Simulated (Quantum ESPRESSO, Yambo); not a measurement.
A series of runs on WS2 (Tungstenite).

Symmetry: P6_3/mmc, No. 194, hexagonal system. The conventional cell has a = 3.153 Å, b = 3.153 Å, c = 12.323 Å, α = 90.00°, β = 90.00°, γ = 120.00°. Nearest to W lie 6 S at 2.40 Å. S has 3 W at 2.40 Å nearest. Farther neighbours and most contacts between anions are not listed.

```
W S
1.0
     3.15320    0.00000    0.00000
    -1.57660    2.73075    0.00000
     0.00000    0.00000   12.32300
W S
2 4
Cartesian
  0.0000 1.8205 3.0808
  1.5766 0.9103 9.2423
  0.0000 1.8205 7.6711
  1.5766 0.9103 1.5096
  0.0000 1.8205 10.8134
  1.5766 0.9103 4.6519
```

The cell and positions come from the Crystallography Open Database and are kept as given unless a step says otherwise. Spin-orbit coupling is left out unless a run names it.

G0W0 on PBE (6×6×2 mesh, Godby-Needs plasmon pole) with the bands raised and the other setting held. Program: Yambo 5.3.0.

| run | 1000 / bands | G0W0 gap (eV) |
| --- | --- | --- |
| 468 bands, screening to 122.5 eV | 2.137 | 1.363 |
| 342 bands, screening to 122.5 eV | 2.924 | 1.360 |
| 231 bands, screening to 122.5 eV | 4.329 | 1.357 |
| 81 bands, screening to 122.5 eV | 12.35 | 1.346 |
| 51 bands, screening to 122.5 eV | 19.61 | 1.384 |

Fit the values against 1000 / bands by a straight line and predict the withheld run, 137 bands, screening to 122.5 eV (1000 / bands = 7.299). How good is the prediction?

Least squares: the means are x = 8.269 and y = 1.362 eV; Σ(x − x̄)(y − ȳ) = 0.2135 and Σ(x − x̄)² = 226.9, so the slope is 0.0009412.

G0W0: 1.354 +0.00094 x eV, with an r.m.s. residual of 0.011 eV. It predicts 1.361 eV; the run gave 1.345 eV, a miss of −0.016 eV, 40 % of the range of the series. The form is too simple for this series: the cheapest rung is not yet where the law holds.

With all rows in place the slope between neighbours lies between -0.003975 and +0.005273, so the series is no line and its intercept is not to be trusted.

Bands and cutoff are coupled, so one setting never gives the basis limit.

Limits: not at the basis limit; no spin-orbit coupling; coarse k mesh.

Measured cost of this study's runs, whether or not they are used above (PBE, WS2, 6 atoms, k-mesh 6×6×2, cutoff 62 Ry), on shared hosts:

| program | run | bands | hardware | wall time |
| --- | --- | --- | --- | --- |
| Quantum ESPRESSO's pw.x | SCF | – | 8 MPI ranks of Arm Neoverse V2 | 10 s |
| Quantum ESPRESSO's pw.x | states at fixed density | 468 | 8 MPI ranks of Arm Neoverse V2 | 2.2 min |

Each time is that of one step. Some steps read the files of earlier runs, which need not all be listed here.

[Paths, hosts, dates, memory and timing lines, banners, echoed tables and standing remarks are left out of the program output.]

[Logs are printed without paths, hosts, clocks, repeated set-up lines and the standing remarks that a program may print on its own settings, such as how far it seeks lower states.]

[Runs of the session that timed out or met a known fault of the program may be left out.]

[Hosts, paths, dates, database ids (printed as entryN), source tags and the programs' standing remarks are cut or masked in the printed files.]

[This study's Quantum ESPRESSO runs used version 7.5.]
